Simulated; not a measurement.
# Debugging a many-body input for Cu2O (Cuprite)

A first try at the G0W0 gap of Cu2O (Cuprite), what the program said, and an input that works.

Calculated with an electronic-structure code; G0W0 on LDA, plane waves, PAW.

The database entry behind the starting cell differs from later determinations by our own check (0.1 to 0.3 % short, probably kX units), so it need not match the best structure at ambient conditions.

In doubt: one-shot GW on d or f shells is unsure, so the values of those runs are not to be relied on.

**1. Starting point**

It takes space group Pn-3m (No. 224, cubic). Conventional cell: a = 4.260 Å, b = 4.260 Å, c = 4.260 Å, α = 90.00°, β = 90.00°, γ = 90.00°. Nearest to Cu lie 2 O at 1.84 Å. O has 4 Cu at 1.84 Å nearest. Farther neighbours and most contacts between anions are not listed.

The cell and positions come from the Crystallography Open Database and are kept as given unless a step says otherwise. The default PAW set here is soft_2. Its files were made with PBE.

**2. First try**

input.yaml

```yaml
crystal:
  lattice:
    - [4.26, 0.0, 0.0]
    - [0.0, 4.26, 0.0]
    - [0.0, 0.0, 4.26]
  atoms:
    - { symbol: Cu, position: [0.25, 0.25, 0.25] }
    - { symbol: Cu, position: [0.25, 0.75, 0.75] }
    - { symbol: Cu, position: [0.75, 0.75, 0.25] }
    - { symbol: Cu, position: [0.75, 0.25, 0.75] }
    - { symbol: O, position: [0.0, 0.0, 0.0] }
    - { symbol: O, position: [0.5, 0.5, 0.5] }
kpoints:
  mp_grid: { grid: [4, 4, 4] }
hamiltonian:
  xc: lda
scf:
  occupations: { method: fixed }
gw:
  n_empty_bands: 4
  ecut_chi: 40
  qp_bands: [v2, c2]
  qp_kpoints: band_edges
  screening: { model: contour_deformation }
```

The run is started by

```bash
dft run input.yaml --threads 3 --pin off --max-ram 92160MiB --backend cuda --events-out ev --progress --plain --runs-dir out --devices 1 --max-vram 13GiB
```

Numbers of over 12 decimals in the logs are rounded to 6 here.

Output:

```text
GPUs: using 1 of 1 available (devices: 1).
Engine: dft, x86_64-unknown-linux-gnu
Pseudopotentials: kind: paw
Pseudopotential: Cu, paw, valence charge 19, recommended cutoff 420 eV (normal), Cu.paw
Pseudopotential: O, paw, valence charge 6, recommended cutoff 420 eV (normal), O.paw
Functional definition: SPW92
  exchange = slater_x
  correlation = pw_c
device memory: the entry about to start is reckoned to put 1.6 GiB on a device that reports 41.2 GiB free (of which the cap on the GPU budget leaves the run 13.0 GiB)
GPU FFT provider: cuFFT
GPU libraries: cuBLAS 13.8.2, cuFFT 12.4.0, cuSOLVER 12.3.4
Crystal: 6 atoms, lattice volume = 77.309 Å³
Basis set: ecut = 420 eV, 1503 PW (Γ)
Bands: 53, of which v1, the nominal top of the filled ones, is band 44 counted from 1 (43 counted from 0)
Symmetry: 48 space group operations
Space group: Pn-3m (ITA 224), of the structure as read, at distance tolerance 4.3e-5 Å
k-points: 10 of 64
Non-local potential: Cu, projectors of the file, l = 0: 3, l = 1: 2, l = 2: 3, l = 3: 1
Non-local potential: O, projectors of the file, l = 0: 2, l = 1: 2, l = 2: 1
PAW form: soft (Blöchl's): semilocal exchange-correlation on the pseudo side does not see the compensation charge
PAW frozen core: Cu, regenerated for the run's functional, and the local potential with it (the file was generated under x = pbe(κ = 0.804, μ = 0.219515), c = pbe(β = 0.066725))
PAW frozen core: O, regenerated for the run's functional, and the local potential with it (the file was generated under x = pbe(κ = 0.804, μ = 0.219515), c = pbe(β = 0.066725))
PAW one-centre angular grid: Cu, 590 points (default); XC on 64 Gauss nodes
PAW one-centre angular grid: O, 110 points (default); XC on 64 Gauss nodes
Initial density: superposition of atomic densities (neutral atoms: chi_scale 0, normalization atom), corrected by the library's trained network
Initial wavefunctions: pseudopotential atomic-orbital guess
GPU buffer pool allocated for 27000 grid points (all kernels)
GPU transforms: local potential and band sums: pruned to the plane-wave sphere, on 30×30×30
Functional: x = slater, c = lda
SCF iter   1: F=—  HF=-27330.521978 eV  |F-HF|=—  |Δ(HF+E_count)|=         —  Δρ=2.32e-2  dr2=2.48e-1  ethr=1.77e-3  ⟨swp⟩=4.8  Hψ=1717  notcnv=0  defer=61
preconditioner: auto → Resta (q_TF=auto, 2.788 Å⁻¹)  ε∞=11.2  [insulator: Δε(μ)=0.528 eV  Ē_g=9.880 eV  n_scr=26 (ndim 8)  ℏωp=31.6 eV  f_vac=0.023  ε∞_Penn≈11.2]
SCF iter   2: F=—  HF=-27330.482904 eV  |F-HF|=—  |Δ(HF+E_count)|=   3.91e-2  Δρ=1.11e-2  dr2=5.59e-2  ethr=2.82e-4  ⟨swp⟩=2.0  Hψ=898  notcnv=0  defer=63
SCF iter   3: F=—  HF=-27330.462565 eV  |F-HF|=—  |Δ(HF+E_count)|=   2.03e-2  Δρ=5.08e-3  dr2=9.51e-3  ethr=6.35e-5  ⟨swp⟩=2.1  Hψ=885  notcnv=0  defer=65
SCF iter   4: F=—  HF=-27330.460784 eV  |F-HF|=—  |Δ(HF+E_count)|=   1.78e-3  Δρ=1.80e-3  dr2=1.21e-3  ethr=1.08e-5  ⟨swp⟩=2.2  Hψ=715  notcnv=0  defer=66
SCF iter   5: F=—  HF=-27330.460429 eV  |F-HF|=—  |Δ(HF+E_count)|=   3.54e-4  Δρ=2.92e-4  dr2=4.89e-5  ethr=1.37e-6  ⟨swp⟩=2.3  Hψ=663  notcnv=0  defer=40
SCF iter   6: F=—  HF=-27330.460432 eV  |F-HF|=—  |Δ(HF+E_count)|=   2.49e-6  Δρ=4.85e-5  dr2=1.30e-6  ethr=5.55e-8  ⟨swp⟩=2.0  Hψ=749  notcnv=0  defer=30
SCF iter   7: F=—  HF=-27330.460432 eV  |F-HF|=—  |Δ(HF+E_count)|=   1.35e-7  Δρ=2.55e-5  dr2=2.85e-7  ethr=1.47e-9  ⟨swp⟩=2.0  Hψ=901  notcnv=0  defer=30
SCF iter   8: F=-27330.460432 eV  HF=-27330.460432 eV  |F-HF|=3.14e-9  |Δ(HF+E_count)|=   6.67e-8  Δρ=3.90e-6  dr2=1.09e-8  ethr=1.14e-10  ⟨swp⟩=8.2  Hψ=1678  notcnv=0
SCF 1 converged in 8 iterations: F = -27330.460432 eV  dr2 = 1.09e-8
[...]
device memory: the entry about to start is reckoned to put 2.0 GiB on a device that reports 41.3 GiB free (of which the cap on the GPU budget leaves the run 13.0 GiB)
NSCF: frozen V_eff on 10 k-points
[...]
k-point 2: bands = [... 40 lower, 9.3586, 9.3586, 10.1325, 10.1325, 12.7987, 12.7987, 14.7433, 14.7433, ... 5 higher]
  k-point 9: bands = [... 40 lower, 9.5258, 9.9741, 9.9741, 9.9741, 12.9559, 12.9559, 12.9559, 15.3829, ... 5 higher]
--- G₀W₀: contour deformation, 7 samples at zero and on the imaginary axis and 2 off it, 64 q-points, 4 empty bands' worth ---
  eigenvalues of the whole cell's RPA ε∞ on this k-mesh (on a slab, of 1 + 4πα/V) = 10.4387, 10.4387, 10.4387; static W/v taken at q = 0 is 0.095798
  bands read: the sum over 48 bands ends inside a degenerate multiplet in 2 slots, whose members it reads at an even weight; the widest, k=0: bands 48 to 50 (counted from 1) at 1/3 each
  gw.qp_kpoints: band_edges: 8 of 10 stored k-points solved, in 1 pass; an edge of the gap read off the rows below is read off those points alone
    valence top: of the k-points left out ik 4 came nearest to being solved in a further pass, in band 43 (counted from 1, as in the quasiparticle table): it holds the edge there only if its correction is more favourable than any solved in that band by at least 0.350 eV; those differ by 0.310 eV
    conduction bottom: of the k-points left out ik 4 came nearest to being solved in a further pass, in band 45 (counted from 1, as in the quasiparticle table): it holds the edge there only if its correction is more favourable than any solved in that band by at least 1.690 eV; those differ by 1.194 eV
  `?` marks the rows in doubt; gw_qp.tsv's column doubts and the gw_qp event give each row's grounds
    ik  band        ε_KS         Σx   Σc(E_QP)       V_xc       Z   E_QP_lin       E_QP  E_QP is
     0    43     10.5412   -41.0392     5.7614   -34.7248  0.6108     9.9705     9.9883  root
     0    44     10.5412   -41.0392     5.7614   -34.7248  0.6108     9.9705     9.9883  root
     0    45     11.0787   -31.0390    -1.7129   -33.4256  0.6423    11.7654    11.7525  root
     0    46     11.7399    -6.9296    -2.1812   -10.8428  0.7694    13.5641    13.4719  root
     1    43     10.3877   -40.7790     5.7869   -34.4873  0.6058     9.8656     9.8829  root
     1    44     10.3877   -40.7790     5.7869   -34.4873  0.6058     9.8656     9.8829  root
     1    45     11.6062   -28.2349    -2.0434   -31.1167  0.6546    12.4715    12.4445  root
     1    46     12.6618   -10.1361    -2.0922   -13.7890  0.7539    14.3298    14.2224  root ?
     2    43     10.1325   -40.2778     5.6982   -34.1925  0.5968     9.7358     9.7454  root ?
     2    44     10.1325   -40.2778     5.6982   -34.1925  0.5968     9.7358     9.7454  root ?
     2    45     12.7987   -23.9170    -2.4983   -27.4888  0.6598    13.9389    13.8721  root
     2    46     12.7987   -23.9170    -2.4983   -27.4888  0.6598    13.9389    13.8721  root
     3    43      9.9631   -40.4160     6.1633   -33.7108  0.5921     9.3991     9.4211  root ?
     3    44     10.2535   -40.3775     5.7832   -34.1350  0.6017     9.7806     9.7942  root
     3    45     12.0080   -26.1544    -2.1906   -29.2952  0.6627    12.9991    12.9582  root
     3    46     13.0644   -15.2413    -2.2496   -18.9174  0.7184    14.5938    14.4910  root ?
     5    43      9.8747   -40.4227     6.0933   -33.8755  0.5862     9.4055     9.4208  root ?
     5    44      9.8747   -40.4227     6.0933   -33.8755  0.5862     9.4055     9.4208  root ?
     5    45     12.4338   -17.5989    -2.2057   -21.2267  0.7191    13.9490    13.8559  root
     5    46     12.4338   -17.5989    -2.2057   -21.2267  0.7191    13.9490    13.8559  root
     6    43      9.6818   -41.1111     6.6774   -33.7920  0.5766     9.0085     9.0401  root ?
     6    44     10.0598   -41.5818     5.9548   -35.1629  0.5913     9.5811     9.5957  root ?
     6    45     12.3983   -24.3982    -2.3164   -27.7583  0.6667    13.5001    13.4420  root
     6    46     13.6752   -15.4865    -2.5370   -19.4677  0.6986    15.2273    15.1195  root ?
     8    43      9.6605   -43.3914     5.9836   -37.0543  0.5645     9.2986     9.3071  root ?
     8    44      9.9437   -40.9638     6.4267   -33.9319  0.5891     9.3124     9.3384  root ?
     8    45     12.2929   -11.6692    -2.2933   -15.6886  0.7473    14.1238    14.0189  root ?
     8    46     13.8110   -14.1839    -2.7091   -18.4610  0.7008    15.5087    15.3790  root ?
     9    43      9.9741   -41.5416     6.5495   -34.3285  0.5887     9.2793     9.3104  root ?
     9    44      9.9741   -41.5416     6.5495   -34.3285  0.5887     9.2793     9.3104  root ?
     9    45     12.9559    -9.2536    -2.4698   -13.5911  0.7488    14.9413    14.8236  root ?
     9    46     12.9559    -9.2536    -2.4698   -13.5911  0.7488    14.9413    14.8236  root ?
[key lines of the parts left out:]
SCF converged after 8 iterations
Free energy (F): -27330.460432 eV
Fermi energy:    10.541235 eV
```

It took 8.1 s on 1 × NVIDIA H100 80GB HBM3 (shared by 6 runs) with 3 threads of AMD EPYC 7R13 (Zen 3), shared host; peak memory 0.99 GiB; 8.1 s of CPU time.

**What went wrong?**

The run ended normally, though the input holds a fault or crude settings.

The fault: four empty bands in G0W0. The sums over empty states are cut off almost at the gap, so screening and correlation are far from complete.

It printed a gap of 1.76 eV, which is an artefact of the settings.

**3. A better input**

Now the one-shot GW correction: screening in the RPA, then the self-energy of the levels asked for.

input.yaml: that of step 2 with these lines changed.

```diff
@@ -19,4 +19,4 @@
 gw:
-  n_empty_bands: 4
-  ecut_chi: 40
+  n_empty_bands: 284
+  ecut_chi: 138
   qp_bands: [v2, c2]
```

Output:

```text
GPUs: using 1 of 1 available (devices: 1).
[...]
GPU FFT provider: cuFFT
GPU libraries: cuBLAS 13.8.2, cuFFT 12.4.0, cuSOLVER 12.3.4
Crystal: 6 atoms, lattice volume = 77.309 Å³
Basis set: ecut = 420 eV, 1503 PW (Γ)
Bands: 53, of which v1, the nominal top of the filled ones, is band 44 counted from 1 (43 counted from 0)
[... 1 set-up line as in the run before ...]
[...]
k-points: 10 of 64
[...]
GPU buffer pool allocated for 27000 grid points (all kernels)
[...]
SCF iter   1: F=—  HF=-27330.521978 eV  |F-HF|=—  |Δ(HF+E_count)|=         —  Δρ=2.32e-2  dr2=2.48e-1  ethr=1.77e-3  ⟨swp⟩=4.8  Hψ=1717  notcnv=0  defer=61
[...]
SCF iter   8: F=-27330.460432 eV  HF=-27330.460432 eV  |F-HF|=3.14e-9  |Δ(HF+E_count)|=   6.67e-8  Δρ=3.90e-6  dr2=1.09e-8  ethr=1.14e-10  ⟨swp⟩=8.2  Hψ=1678  notcnv=0
SCF 1 converged in 8 iterations: F = -27330.460432 eV  dr2 = 1.09e-8
[...]
0    43     10.5412   -41.0392     6.3056   -34.7248  0.6601    10.5325    10.5325  root
     0    44     10.5412   -41.0392     6.3056   -34.7248  0.6601    10.5325    10.5325  root
     0    45     11.0787   -31.0390    -1.5527   -33.4256  0.6777    11.9340    11.9127  root
     0    46     11.7399    -6.9296    -3.6208   -10.8428  0.7701    12.0346    12.0322  root
     1    43     10.3877   -40.7790     6.2923   -34.4873  0.6569    10.3883    10.3883  root
     1    44     10.3877   -40.7790     6.2923   -34.4873  0.6569    10.3883    10.3883  root
     1    45     11.6062   -28.2349    -2.0757   -31.1167  0.6849    12.4354    12.4123  root
     1    46     12.6618   -10.1361    -3.3249   -13.7890  0.7558    12.9931    12.9898  root
[...]
9    43      9.9741   -41.5416     7.1285   -34.3285  0.6467     9.8891     9.8894  root
     9    44      9.9741   -41.5416     7.1285   -34.3285  0.6467     9.8891     9.8894  root
     9    45     12.9559    -9.2536    -3.8635   -13.5911  0.7475    13.4387    13.4300  root
     9    46     12.9559    -9.2536    -3.8635   -13.5911  0.7475    13.4387    13.4300  root
[key lines of the parts left out:]
SCF converged after 8 iterations
Free energy (F): -27330.460432 eV
Fermi energy:    10.541235 eV
```

It took 22 s on 1 × NVIDIA H100 80GB HBM3 (shared by 6 runs) with 3 threads; peak memory 1.3 GiB.

Numbers from this step:

- bands summed: 328
- RPA ε∞ on this mesh (eigenvalues): 11.38, 11.38, 11.38
- plane waves in the screening matrix: 257
- q-points in the mesh: 64
- G0W0 gap on the mesh: 1.380 eV
- k of the valence top: 0, 0, 0
- k of the conduction bottom: 0, 0, 0
- starting gap on the mesh: 0.5375 eV
- Z at the valence top: 0.6601
- Z at the conduction bottom: 0.6777
- least direct G0W0 gap on the computed points: 1.380 eV

The gap on the mesh goes from 0.54 eV to 1.38 eV, a correction of +0.84 eV. Between the two edge states, bare exchange in place of the xc potential would open the gap by 8.70 eV, and correlation takes back 7.86 eV.

**4. Summary of results**

* first try: converged after 8.1 s
* better run: G0W0 gap on the mesh 1.38 eV (4×4×4 mesh, 284 empty bands, screening to 138 eV)

The second run differs in: empty bands and screening cutoff (eV). Bands and cutoff are finite, so the gap is not at the basis limit. The miss can reach some tenths of an eV and take either sign; the mesh is an error of its own. The 4×4×4 mesh is coarse for this cell (its supercell is 17 Å along the shortest edge). The RPA ε∞ on it, from the LDA start, is 11.38; such meshes misread the long-range screening, most where the gap is narrow. A d shell, filled or nearly so, lies near the gap. One-shot GW converges very slowly in bands there, not always from below, and on a semilocal start the gap tends to come out low; starts rich in exact exchange can overshoot instead.

[Paths, hosts, dates, memory and timing lines, banners, echoed tables and standing remarks are left out of the program output.]

[Logs are printed without paths, hosts, clocks, repeated set-up lines and the standing remarks that a program may print on its own settings, such as how far it seeks lower states.]

[Runs of the session that timed out or met a known fault of the program may be left out.]

[Cells called generated may have been cut or substituted from an entry of the Crystallography Open Database or the Materials Project.]

[Hosts, paths, dates, database ids (printed as entryN), source tags and the programs' standing remarks are cut or masked in the printed files.]
